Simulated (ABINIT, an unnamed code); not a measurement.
# NaHO (Cmcm): G0W0 on several meshes in ABINIT, part 2 of 2

Aim: the GW shift of NaHO (Cmcm) against the k mesh.

ABINIT 10.8.3; LDA and many-body steps on it, plane waves. Known limits of the many-body steps: not at the basis limit; coarse k mesh.

So far. Step 4 (4×4×4): The gap on the mesh goes from 2.90 eV to 5.85 eV, a correction of +2.95 eV. Step 5 (Empty states on the mesh, 6×6×6 mesh, 98 bands): On this mesh the gap is 2.901 eV.

### Step 6. Screening, 6×6×6 mesh, 90 bands, screening to 141.5 eV

This step: RPA screening on LDA, plane waves, norm-conserving pseudopotentials.

run.abi reads:

```
acell 3*1.0 Angstrom
rprim 
  1.684293693600 -5.451258420600 0.000000000000
  1.684293693600 5.451258420600 0.000000000000
  0.000000000000 0.000000000000 3.353144600000
ntypat 3
znucl 11 1 8
natom 6
typat 1 1 2 2 3 3
xred 
  0.339311000000 0.660689000000 0.250000000000
  0.660689000000 0.339311000000 0.750000000000
  0.041956340000 0.958043660000 0.250000000000
  0.958043660000 0.041956340000 0.750000000000
  0.869525650000 0.130474350000 0.750000000000
  0.130474350000 0.869525650000 0.250000000000
pp_dirpath "pseudos"
pseudos "Na.upf, H.upf, O.upf"
ecut 38
ngkpt 6 6 6
nshiftk 1
shiftk 0 0 0
kptopt 1
chksymbreak 0
istwfk *1
occopt 1
irdwfk 1
optdriver 3
nband 90
ecuteps 5.2
inclvkb 2
awtr 1
symchi 1
indata_prefix "in"
outdata_prefix "out"
tmpdata_prefix "tmp"
fftgw 31
```

The run is started by

```
$ OMP_NUM_THREADS=1 mpirun -n 8 abinit run.abi > log
```

Numbers of over 12 decimals in the logs are rounded to 6 here.

The log of the run:

```text
.Version 10.8.3 of ABINIT. v10.8.2 released Aug 2026.

 Symmetries : space group Cm c m (# 63); Bravais oC (1-face-center ortho.)
[... echo of the input left out ...]
== DATASET  1 ==================================================================
-   mpi_nproc: 8, omp_nthreads: 1 (-1 if OMP is not activated)

--- !DatasetInfo
iteration_state: {dtset: 1, }
dimensions: {natom: 6, nkpt: 52, mband: 90, nsppol: 1, nspinor: 1, nspden: 1, mpw: 4672, }
cutoff_energies: {ecut:  38.0, pawecutdg:  -1.0, }
electrons: {nelect:   3.20000000E+01, charge:   0.00000000E+00, occopt:   1.00000000E+00, tsmear:   1.00000000E-02, }

 SCREENING: Calculation of the susceptibility and dielectric matrices

 Based on a program developped by R.W. Godby, V. Olevano, G. Onida, and L. Reining.
 Incorporated in ABINIT by V. Olevano, G.-M. Rignanese, and M. Torrent.
.Using double precision arithmetic ; gwpc =  8

[... cell and pseudopotentials left out ...]
--------------------------------------------------------------------------------

 ==== K-mesh for the wavefunctions ====
 Number of points in the irreducible wedge :    52
[... list of points left out ...]
 Together with  8 symmetry operations and time-reversal symmetry
 yields   216 points in the full Brillouin Zone.

 ==== Q-mesh for the screening function ====
 Number of points in the irreducible wedge :    52
[... list of points left out ...]
 Together with  8 symmetry operations and time-reversal symmetry
 yields   216 points in the full Brillouin Zone.

 setmesh: FFT mesh size selected  =    36x   36x   36
          total number of points  =        46656

 vcoul_init : cutoff-mode = AUXILIARY_FUNCTION
 q-points for optical limit:   1
     1)      0.000010    0.000020    0.000030

- screening: taking advantage of time-reversal symmetry
- Maximum band index for partially occupied states nbvw = 16
- Remaining bands to be divided among processors   nbcw = 74
- Number of bands treated by each node ~9

 Number of electrons calculated from density =   32.0000; Expected =   32.0000
 average of density, n =  0.077012
 r_s =    1.4581
 omega_plasma =   26.7691 [eV]

 calculating chi0 at frequencies [eV] :
  1    0.000000E+00    0.000000E+00
  2    0.000000E+00    2.676911E+01

--------------------------------------------------------------------------------
  q-point number  1        q = ( 0.000000, 0.000000, 0.000000) [r.l.u.]
--------------------------------------------------------------------------------
[... chi0 elements left out ...]
 For q-point:  0.000010 0.000020 0.000030
  dielectric constant =   2.3847
  dielectric constant without local fields =   2.5519

  Average fulfillment of the sum rule on Im[epsilon] for q-point    1 :     47.32  [%]
[... wings left out ...]
  q-point number  2        q = ( 0.166667, 0.000000, 0.000000) [r.l.u.]
--------------------------------------------------------------------------------
[... chi0 elements left out ...]
  Average fulfillment of the sum rule on Im[epsilon] for q-point    2 :     58.72  [%]

 [... 50 further q-points ...]
```

Hardware: 8 MPI ranks of AMD EPYC 9R45, shared host.

Numbers from this step:

| Quantity | Value |
| --- | --- |
| ε∞ with local fields, on this mesh, along the program's q direction | 2.385 |
| the same without local fields | 2.552 |
| plasma frequency | 26.77 eV |
| plane waves in the screening matrix | 243 |

### Step 7. 6×6×6

This step: G0W0 on LDA, plane waves, norm-conserving pseudopotentials.

run.abi, as its differences from that of step 6:

```diff
@@ -27,8 +27,15 @@
 irdwfk 1
-optdriver 3
+optdriver 4
 nband 90
+gwcalctyp 0
+ecutsigx 38
+symsigma 1
+nkptgw 1
+kptgw 
+  0.0000000000 0.0000000000 0.0000000000
+bdgw 
+  15 18
 ecuteps 5.2
-inclvkb 2
-awtr 1
-symchi 1
+irdscr 1
+ppmodel 1
 indata_prefix "in"
```

The log of the run:

```text
.Version 10.8.3 of ABINIT. v10.8.2 released Aug 2026.

 Symmetries : space group Cm c m (# 63); Bravais oC (1-face-center ortho.)
[... echo of the input left out ...]
== DATASET  1 ==================================================================
-   mpi_nproc: 8, omp_nthreads: 1 (-1 if OMP is not activated)

--- !DatasetInfo
iteration_state: {dtset: 1, }
dimensions: {natom: 6, nkpt: 52, mband: 90, nsppol: 1, nspinor: 1, nspden: 1, mpw: 4672, }
cutoff_energies: {ecut:  38.0, pawecutdg:  -1.0, }
electrons: {nelect:   3.20000000E+01, charge:   0.00000000E+00, occopt:   1.00000000E+00, tsmear:   1.00000000E-02, }

 SIGMA: Calculation of the GW corrections

 Based on a program developped by R.W. Godby, V. Olevano, G. Onida, and L. Reining.
 Incorporated in ABINIT by V. Olevano, G.-M. Rignanese, and M. Torrent.
.Using double precision arithmetic ; gwpc =  8

[... cell and pseudopotentials left out ...]
--------------------------------------------------------------------------------

 ==== K-mesh for the wavefunctions ====
 Number of points in the irreducible wedge :    52
[... list of points left out ...]
 Together with  8 symmetry operations and time-reversal symmetry
 yields   216 points in the full Brillouin Zone.

 ==== Q-mesh for screening function ====
 Number of points in the irreducible wedge :    52
[... list of points left out ...]
 Together with  8 symmetry operations and time-reversal symmetry
 yields   216 points in the full Brillouin Zone.

 vcoul_init : cutoff-mode = AUXILIARY_FUNCTION
 q-points for optical limit:   1
     1)      0.000010    0.000020    0.000030
 setmesh: FFT mesh size selected  =    36x   36x   36
          total number of points  =        46656

 Number of electrons calculated from density =   32.0000; Expected =   32.0000
[...]
number of k-points in IBZ                          52
 number of q-points in IBZ                          52
 number of symmetry operations                       8
 number of k-points in BZ                          216
 number of q-points in BZ                          216
 number of frequencies for dSigma/dE                 9
 frequency step for dSigma/dE [eV]                0.25
 number of omega for Sigma on real axis              0
 max omega for Sigma on real axis  [eV]           0.00
 zcut for avoiding poles [eV]                     0.10

 EPSILON^-1 parameters (SCR file):
 dimension of the eps^-1 matrix on file            243
 dimension of the eps^-1 matrix used               243
 number of plane-waves for wavefunctions          4649
 number of bands                                    90
 number of q-points in IBZ                          52
 number of frequencies                               2
 number of real frequencies                          1
 number of imag frequencies                          1

 matrix elements of self-energy operator (all in [eV])

 Perturbative Calculation

--- !SelfEnergy_ee
iteration_state: {dtset: 1, }
kpoint     : [   0.000,    0.000,    0.000, ]
spin       : 1
KS_gap     :    2.901
QP_gap     :    5.831
Delta_QP_KS:    2.930
data: !SigmaeeData |
     Band     E0 <VxcDFT>   SigX SigC(E0)      Z dSigC/dE  Sig(E)    E-E0       E
       15  -0.572 -18.964 -25.231   4.310   0.789  -0.268 -20.508  -1.544  -2.116
       16  -0.368 -19.235 -25.313   4.248   0.789  -0.267 -20.680  -1.445  -1.813
       17   2.532 -10.211  -5.763  -2.732   0.865  -0.156  -8.726   1.485   4.018
       18   8.191  -9.729  -4.427  -3.179   0.871  -0.148  -7.880   1.850  10.041

== END DATASET(S) ==============================================================
================================================================================

 -outvars: echo values of variables after computation  --------
           etotal      0.0000000000E+00
            nband          90
             nkpt          52
          spgroup          63
 [... the other variables as echoed above ...]

 Calculation completed.
```

Hardware: 8 MPI ranks.

This step gave:

| Quantity | Value |
| --- | --- |
| G0W0 gap on the points computed | 5.831 eV |
| starting gap on the mesh | 2.901 eV |
| k of the valence top | 0, 0, 0 |
| k of the conduction bottom | 0, 0, 0 |
| Z at the valence top | 0.789 |
| Z at the conduction bottom | 0.865 |
| least direct G0W0 gap on the computed points | 5.831 eV |

Against G0W0 in ABINIT (4×4×4 mesh, 90 bands, screening to 141.5 eV, Godby-Needs plasmon pole), the gap moves by −0.016 eV.

### Step 8. The runs together

| run | mesh | bands | screening cutoff (eV) | DFT gap (eV) | gap on the mesh (eV) | direct (eV) | ε∞ used |
| --- | --- | --- | --- | --- | --- | --- | --- |
| 4×4×4 | 4×4×4 | 90 | 141.5 | 2.901 | 5.847 | 5.847 | 2.45 |
| 6×6×6 | 6×6×6 | 90 | 141.5 | 2.901 | 5.831 | 5.831 | 2.38 |

### Step 9. Summary of results

```yaml
4x4x4: 5.847 eV
6x6x6: 5.831 eV
known_limits: not at the basis limit; coarse k mesh
```

What this shows: 6×6×6: −0.016 eV against 4×4×4. Bands and cutoff are finite, so the gap is not at the basis limit. The miss can reach some tenths of an eV and take either sign; the mesh is an error of its own. In the G0W0 runs levels were corrected at 1 k point alone, so a gap called «on the mesh» is the least over those, and an edge elsewhere would be missed. The 4×4×4 mesh is coarse for this cell, which bears on the long-range parts of exchange and screening.

[Paths, hosts, dates, memory and timing lines, banners, echoed tables and standing remarks are left out of the program output.]

[Logs are printed without paths, hosts, clocks, repeated set-up lines and the standing remarks that a program may print on its own settings, such as how far it seeks lower states.]

[Runs of the session that timed out or met a known fault of the program may be left out.]

[Hosts, paths, dates, database ids (printed as entryN), source tags and the programs' standing remarks are cut or masked in the printed files.]

[G0W0 gaps are taken among the corrected bands and points alone; a level outside them can change the order at an edge.]

[Where the unnamed code stands beside ABINIT at settings called matched, ABINIT's density can come from a denser mesh and the files from another edition; pairs whose starting gaps differed by over 0.03 eV were left out, so agreement reads better than it is.]
